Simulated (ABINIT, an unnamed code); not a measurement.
**SnS2 (P-3m1): bands and cutoff in G0W0 with ABINIT**

What does each rung of G0W0 on SnS2 (P-3m1) cost, and what does it buy?

Program: ABINIT 10.8.3. Level of theory: PBE and many-body steps on it, plane waves. Results are calculated unless marked as measured.

## (1) The structure

Symmetry: P-3m1, No. 164, trigonal system. The conventional cell has a = 3.646 Å, b = 3.646 Å, c = 5.893 Å, α = 90.00°, β = 90.00°, γ = 120.00°. Nearest to Sn lie 6 S at 2.58 Å. S has 3 Sn at 2.58 Å nearest. Farther neighbours and most contacts between anions are not listed.

 The runs that relaxed it are not among those shown.

## (2) Empty states on the mesh, 3×3×2 mesh, 460 bands

This step: ABINIT 10.8.3; DFT, PBE, plane waves, norm-conserving pseudopotentials.

The sums over transitions need many empty states on a uniform mesh; this step solves for them.

Contents of run.abi:

```
acell 3*1.0 Angstrom
rprim 
  3.645599877581 0.000000028408 0.000000000000
  -1.822799963392 3.157182091815 0.000000000000
  0.000000000000 0.000000000000 5.893400000000
ntypat 2
znucl 50 16
natom 3
typat 1 2 2
xred 
  -0.000000000000 0.000000000000 0.000000000000
  0.333333333333 0.666666666667 0.252241545298
  0.666666666667 0.333333333333 0.747758454702
pp_dirpath "pseudos"
pseudos "Sn.upf, S.upf"
ecut 38
ngkpt 3 3 2
nshiftk 1
shiftk 0 0 0
kptopt 1
chksymbreak 0
irdden 1
istwfk *1
nband 460
prtvol 0
optdriver 6
gwr_task "HDIAGO"
paral_kgb 0
occopt 1
indata_prefix "in"
outdata_prefix "out"
tmpdata_prefix "tmp"
```

Started as:

```console
$ OMP_NUM_THREADS=1 mpirun -n 8 abinit run.abi > log
```

The program printed:

```text
.Version 10.8.3 of ABINIT. v10.8.2 released Aug 2026.

 Symmetries : space group P-3 m 1 (#164); Bravais hP (primitive hexag.)
[... echo of the input left out ...]
== DATASET  1 ==================================================================
-   mpi_nproc: 8, omp_nthreads: 1 (-1 if OMP is not activated)

--- !DatasetInfo
iteration_state: {dtset: 1, }
dimensions: {natom: 3, nkpt: 6, mband: 460, nsppol: 1, nspinor: 1, nspden: 1, mpw: 5179, }
cutoff_energies: {ecut:  38.0, pawecutdg:  -1.0, }
[...]
Indirect band gap semiconductor
 Fundamental gap:     1.876 (eV)
   VBM:     4.746 (eV) at k: [ 0.0000E+00,  0.0000E+00,  0.0000E+00]
   CBM:     6.622 (eV) at k: [ 3.3333E-01,  0.0000E+00,  5.0000E-01]
 Direct gap:         1.925 (eV) at k: [ 0.0000E+00,  0.0000E+00,  0.0000E+00]

== END DATASET(S) ==============================================================
================================================================================

 -outvars: echo values of variables after computation  --------
           etotal      0.0000000000E+00
            nband         460
             nkpt           6
          spgroup         164
 [... the other variables as echoed above ...]

 Calculation completed.
```

It took 94 s on 8 MPI ranks of Intel Xeon 6975P-C (Granite Rapids), shared host; peak memory 11 GiB; 12 min of CPU time.

Numbers from this step:

| Property | Result |
| --- | --- |
| gap | 1.876 eV |
| k of the valence top | 0, 0, 0 |
| k of the conduction bottom | 0.3333, 0, 0.5 |
| least direct gap | 1.925 eV |
| k points computed | 6 |
| lowest point of the top converged band, above the valence top | 187.8939 eV |

On this mesh the gap is 1.876 eV.

The density comes from a self-consistent run that is not shown.

## (3) Screening, 3×3×2 mesh, 71 bands, screening to 95.2 eV

The RPA dielectric matrix is built and inverted for each q.

This step: RPA screening on PBE, plane waves, norm-conserving pseudopotentials.

run.abi, as its differences from that of step 2:

```diff
@@ -21,10 +21,11 @@
 chksymbreak 0
-irdden 1
 istwfk *1
-nband 460
-prtvol 0
-optdriver 6
-gwr_task "HDIAGO"
-paral_kgb 0
 occopt 1
+irdwfk 1
+optdriver 3
+nband 71
+ecuteps 3.5
+inclvkb 2
+awtr 1
+symchi 1
 indata_prefix "in"
```

The program printed:

```text
.Version 10.8.3 of ABINIT. v10.8.2 released Aug 2026.

 Symmetries : space group P-3 m 1 (#164); Bravais hP (primitive hexag.)
[... echo of the input left out ...]
== DATASET  1 ==================================================================
-   mpi_nproc: 8, omp_nthreads: 1 (-1 if OMP is not activated)

--- !DatasetInfo
iteration_state: {dtset: 1, }
dimensions: {natom: 3, nkpt: 6, mband: 71, nsppol: 1, nspinor: 1, nspden: 1, mpw: 5179, }
cutoff_energies: {ecut:  38.0, pawecutdg:  -1.0, }
electrons: {nelect:   3.40000000E+01, charge:   0.00000000E+00, occopt:   1.00000000E+00, tsmear:   1.00000000E-02, }

 SCREENING: Calculation of the susceptibility and dielectric matrices

 Based on a program developped by R.W. Godby, V. Olevano, G. Onida, and L. Reining.
 Incorporated in ABINIT by V. Olevano, G.-M. Rignanese, and M. Torrent.
.Using double precision arithmetic ; gwpc =  8

[... cell and pseudopotentials left out ...]
--------------------------------------------------------------------------------

 ==== K-mesh for the wavefunctions ====
 Number of points in the irreducible wedge :     6
[... list of points left out ...]
 Together with 12 symmetry operations and time-reversal symmetry
 yields    18 points in the full Brillouin Zone.

 ==== Q-mesh for the screening function ====
 Number of points in the irreducible wedge :     6
[... list of points left out ...]
 Together with 12 symmetry operations and time-reversal symmetry
 yields    18 points in the full Brillouin Zone.

 setmesh: FFT mesh size selected  =    24x   24x   40
          total number of points  =        23040

 vcoul_init : cutoff-mode = AUXILIARY_FUNCTION
 q-points for optical limit:   1
     1)      0.000010    0.000020    0.000030

- screening: taking advantage of time-reversal symmetry
- Maximum band index for partially occupied states nbvw = 17
- Remaining bands to be divided among processors   nbcw = 54
- Number of bands treated by each node ~6

 Number of electrons calculated from density =   34.0000; Expected =   34.0000
 average of density, n =  0.074276
 r_s =    1.4758
 omega_plasma =   26.2893 [eV]

 calculating chi0 at frequencies [eV] :
  1    0.000000E+00    0.000000E+00
  2    0.000000E+00    2.628933E+01

--------------------------------------------------------------------------------
  q-point number  1        q = ( 0.000000, 0.000000, 0.000000) [r.l.u.]
--------------------------------------------------------------------------------
[... chi0 elements left out ...]
 For q-point:  0.000010 0.000020 0.000030
  dielectric constant =  11.3633
  dielectric constant without local fields =  13.2375

  Average fulfillment of the sum rule on Im[epsilon] for q-point    1 :     46.59  [%]
[... wings left out ...]
  q-point number  2        q = ( 0.333333, 0.000000, 0.000000) [r.l.u.]
--------------------------------------------------------------------------------
[... chi0 elements left out ...]
  Average fulfillment of the sum rule on Im[epsilon] for q-point    2 :     52.08  [%]

 [... 4 further q-points ...]
```

Run time: 10 s. Hardware: 8 MPI ranks; peak memory 1.2 GiB; 79 s of CPU time.

This step gave:

- ε∞ with local fields, on this mesh, along the program's q direction: 11.36
- the same without local fields: 13.24
- plasma frequency: 26.29 eV
- plane waves in the screening matrix: 135

Local fields lower ε∞ by 14 %. On a Γ-centred mesh this coarse the value itself is usually too large, while a short band sum pulls it down.

## (4) 71 bands, 95.2 eV

The self-energy is evaluated for the states that the input lists, and the levels follow from it, in one-shot runs by the linearised quasiparticle equation.

This step: G0W0 on PBE, plane waves, norm-conserving pseudopotentials.

run.abi, as its differences from that of step 3:

```diff
@@ -24,8 +24,17 @@
 irdwfk 1
-optdriver 3
+optdriver 4
 nband 71
+gwcalctyp 0
+ecutsigx 38
+symsigma 1
+nkptgw 2
+kptgw 
+  0.0000000000 0.0000000000 0.0000000000
+  0.3333333333 0.0000000000 0.5000000000
+bdgw 
+  15 19
+  16 19
 ecuteps 3.5
-inclvkb 2
-awtr 1
-symchi 1
+irdscr 1
+ppmodel 1
 indata_prefix "in"
```

The program printed:

```text
.Version 10.8.3 of ABINIT. v10.8.2 released Aug 2026.

 Symmetries : space group P-3 m 1 (#164); Bravais hP (primitive hexag.)
[... echo of the input left out ...]
== DATASET  1 ==================================================================
-   mpi_nproc: 8, omp_nthreads: 1 (-1 if OMP is not activated)

--- !DatasetInfo
iteration_state: {dtset: 1, }
dimensions: {natom: 3, nkpt: 6, mband: 71, nsppol: 1, nspinor: 1, nspden: 1, mpw: 5179, }
cutoff_energies: {ecut:  38.0, pawecutdg:  -1.0, }
electrons: {nelect:   3.40000000E+01, charge:   0.00000000E+00, occopt:   1.00000000E+00, tsmear:   1.00000000E-02, }

 SIGMA: Calculation of the GW corrections

 Based on a program developped by R.W. Godby, V. Olevano, G. Onida, and L. Reining.
 Incorporated in ABINIT by V. Olevano, G.-M. Rignanese, and M. Torrent.
.Using double precision arithmetic ; gwpc =  8

[... cell and pseudopotentials left out ...]
--------------------------------------------------------------------------------

 ==== K-mesh for the wavefunctions ====
 Number of points in the irreducible wedge :     6
[... list of points left out ...]
 Together with 12 symmetry operations and time-reversal symmetry
 yields    18 points in the full Brillouin Zone.

 ==== Q-mesh for screening function ====
 Number of points in the irreducible wedge :     6
[... list of points left out ...]
 Together with 12 symmetry operations and time-reversal symmetry
 yields    18 points in the full Brillouin Zone.

 vcoul_init : cutoff-mode = AUXILIARY_FUNCTION
 q-points for optical limit:   1
     1)      0.000010    0.000020    0.000030
 setmesh: FFT mesh size selected  =    36x   36x   64
          total number of points  =        82944

 Number of electrons calculated from density =   34.0000; Expected =   34.0000
 average of density, n =  0.074276
 r_s =    1.4758
 omega_plasma =   26.2893 [eV]

 === KS Band Gaps ===
  >>>> For spin  1
   Minimum direct gap =   1.9251 [eV], located at k-point      :   0.0000  0.0000  0.0000
   Fundamental gap    =   1.8758 [eV], Top of valence bands at :   0.0000  0.0000  0.0000
                                       Bottom of conduction at :   0.3333  0.0000  0.5000
 SIGMA fundamental parameters:
 PLASMON POLE MODEL  1
 number of plane-waves for SigmaX                 5179
 number of plane-waves for SigmaC and W            135
 number of plane-waves for wavefunctions          5179
 number of bands                                    71
 number of independent spin polarizations            1
 number of spinorial components                      1
 number of k-points in IBZ                           6
 number of q-points in IBZ                           6
 number of symmetry operations                      12
 number of k-points in BZ                           18
 number of q-points in BZ                           18
 number of frequencies for dSigma/dE                 9
 frequency step for dSigma/dE [eV]                0.25
 number of omega for Sigma on real axis              0
 max omega for Sigma on real axis  [eV]           0.00
 zcut for avoiding poles [eV]                     0.10

 EPSILON^-1 parameters (SCR file):
 dimension of the eps^-1 matrix on file            135
 dimension of the eps^-1 matrix used               135
 number of plane-waves for wavefunctions          5179
 number of bands                                    71
 number of q-points in IBZ                           6
 number of frequencies                               2
 number of real frequencies                          1
 number of imag frequencies                          1

 matrix elements of self-energy operator (all in [eV])

 Perturbative Calculation

--- !SelfEnergy_ee
iteration_state: {dtset: 1, }
kpoint     : [   0.000,    0.000,    0.000, ]
spin       : 1
KS_gap     :    1.925
QP_gap     :    2.830
Delta_QP_KS:    0.905
data: !SigmaeeData |
     Band     E0 <VxcDFT>   SigX SigC(E0)      Z dSigC/dE  Sig(E)    E-E0       E
       15   4.422 -13.639 -16.287   2.504   0.772  -0.295 -13.750  -0.111   4.311
       16   4.422 -13.639 -16.287   2.504   0.772  -0.295 -13.750  -0.111   4.311
       17   4.746 -13.501 -16.067   2.444   0.773  -0.294 -13.596  -0.095   4.652
       18   6.671 -13.073  -8.875  -3.184   0.799  -0.251 -12.263   0.810   7.482
       19   8.465 -10.906  -6.206  -3.886   0.810  -0.235 -10.247   0.659   9.124

--- !SelfEnergy_ee
iteration_state: {dtset: 1, }
kpoint     : [   0.333,    0.000,    0.500, ]
spin       : 1
KS_gap     :    2.378
QP_gap     :    3.301
Delta_QP_KS:    0.922
data: !SigmaeeData |
     Band     E0 <VxcDFT>   SigX SigC(E0)      Z dSigC/dE  Sig(E)    E-E0       E
       16   3.697 -12.715 -15.587   2.597   0.773  -0.293 -12.928  -0.212   3.485
       17   4.244 -13.340 -16.039   2.507   0.772  -0.295 -13.488  -0.148   4.095
       18   6.622 -12.867  -8.977  -2.919   0.797  -0.255 -12.093   0.774   7.396
       19   9.731 -11.008  -6.283  -3.919   0.804  -0.244 -10.360   0.648  10.379

== END DATASET(S) ==============================================================
================================================================================

 -outvars: echo values of variables after computation  --------
           etotal      0.0000000000E+00
            nband          71
             nkpt           6
          spgroup         164
 [... the other variables as echoed above ...]

 Calculation completed.
```

Run time: 3.8 s. Hardware: 8 MPI ranks; peak memory 0.9 GiB.

This step gave:

* G0W0 gap on the points computed: 2.744 eV
* starting gap on the mesh: 1.876 eV
* k of the valence top: 0, 0, 0
* k of the conduction bottom: 0.3333, 0, 0.5
* Z at the valence top: 0.773
* Z at the conduction bottom: 0.797
* least direct G0W0 gap on the computed points: 2.83 eV

The gap on the mesh goes from 1.88 eV to 2.74 eV, a correction of +0.87 eV.

## (5) Screening, 3×3×2 mesh, 194 bands, screening to 176.9 eV

This step: RPA screening on PBE, plane waves, norm-conserving pseudopotentials.

run.abi, as its differences from that of step 4:

```diff
@@ -24,17 +24,8 @@
 irdwfk 1
-optdriver 4
-nband 71
-gwcalctyp 0
-ecutsigx 38
-symsigma 1
-nkptgw 2
-kptgw 
-  0.0000000000 0.0000000000 0.0000000000
-  0.3333333333 0.0000000000 0.5000000000
-bdgw 
-  15 19
-  16 19
-ecuteps 3.5
-irdscr 1
-ppmodel 1
+optdriver 3
+nband 194
+ecuteps 6.5
+inclvkb 2
+awtr 1
+symchi 1
 indata_prefix "in"
```

The program printed:

```text
.Version 10.8.3 of ABINIT. v10.8.2 released Aug 2026.

 Symmetries : space group P-3 m 1 (#164); Bravais hP (primitive hexag.)
[... echo of the input left out ...]
== DATASET  1 ==================================================================
-   mpi_nproc: 8, omp_nthreads: 1 (-1 if OMP is not activated)

--- !DatasetInfo
iteration_state: {dtset: 1, }
dimensions: {natom: 3, nkpt: 6, mband: 194, nsppol: 1, nspinor: 1, nspden: 1, mpw: 5179, }
cutoff_energies: {ecut:  38.0, pawecutdg:  -1.0, }
electrons: {nelect:   3.40000000E+01, charge:   0.00000000E+00, occopt:   1.00000000E+00, tsmear:   1.00000000E-02, }

 SCREENING: Calculation of the susceptibility and dielectric matrices

 Based on a program developped by R.W. Godby, V. Olevano, G. Onida, and L. Reining.
 Incorporated in ABINIT by V. Olevano, G.-M. Rignanese, and M. Torrent.
.Using double precision arithmetic ; gwpc =  8

[... cell and pseudopotentials left out ...]
--------------------------------------------------------------------------------

 ==== K-mesh for the wavefunctions ====
 Number of points in the irreducible wedge :     6
[... list of points left out ...]
 Together with 12 symmetry operations and time-reversal symmetry
 yields    18 points in the full Brillouin Zone.

 ==== Q-mesh for the screening function ====
 Number of points in the irreducible wedge :     6
[... list of points left out ...]
 Together with 12 symmetry operations and time-reversal symmetry
 yields    18 points in the full Brillouin Zone.

 setmesh: FFT mesh size selected  =    24x   24x   45
          total number of points  =        25920

 vcoul_init : cutoff-mode = AUXILIARY_FUNCTION
 q-points for optical limit:   1
     1)      0.000010    0.000020    0.000030

- screening: taking advantage of time-reversal symmetry
- Maximum band index for partially occupied states nbvw = 17
- Remaining bands to be divided among processors   nbcw = 177
- Number of bands treated by each node ~22

 Number of electrons calculated from density =   34.0000; Expected =   34.0000
 average of density, n =  0.074276
 r_s =    1.4758
 omega_plasma =   26.2893 [eV]

 calculating chi0 at frequencies [eV] :
  1    0.000000E+00    0.000000E+00
  2    0.000000E+00    2.628933E+01

--------------------------------------------------------------------------------
  q-point number  1        q = ( 0.000000, 0.000000, 0.000000) [r.l.u.]
--------------------------------------------------------------------------------
[... chi0 elements left out ...]
 For q-point:  0.000010 0.000020 0.000030
  dielectric constant =  11.3893
  dielectric constant without local fields =  13.2616

  Average fulfillment of the sum rule on Im[epsilon] for q-point    1 :     75.04  [%]
[... wings left out ...]
  q-point number  2        q = ( 0.333333, 0.000000, 0.000000) [r.l.u.]
--------------------------------------------------------------------------------
[... chi0 elements left out ...]
  Average fulfillment of the sum rule on Im[epsilon] for q-point    2 :     78.69  [%]

 [... 4 further q-points ...]
```

It took 29 s on 8 MPI ranks; peak memory 1.6 GiB; 3.8 min of CPU time.

This step gave:

- ε∞ with local fields, on this mesh, along the program's q direction: 11.39
- the same without local fields: 13.26
- plasma frequency: 26.29 eV
- plane waves in the screening matrix: 373

(Continued in part 2 of 2.)

[Paths, hosts, dates, memory and timing lines, banners, echoed tables and standing remarks are left out of the program output.]

[Logs are printed without paths, hosts, clocks, repeated set-up lines and the standing remarks that a program may print on its own settings, such as how far it seeks lower states.]

[Runs of the session that timed out or met a known fault of the program may be left out.]

[Hosts, paths, dates, database ids (printed as entryN), source tags and the programs' standing remarks are cut or masked in the printed files.]

[G0W0 gaps are taken among the corrected bands and points alone; a level outside them can change the order at an edge.]

[Where the unnamed code stands beside ABINIT at settings called matched, ABINIT's density can come from a denser mesh and the files from another edition; pairs whose starting gaps differed by over 0.03 eV were left out, so agreement reads better than it is.]
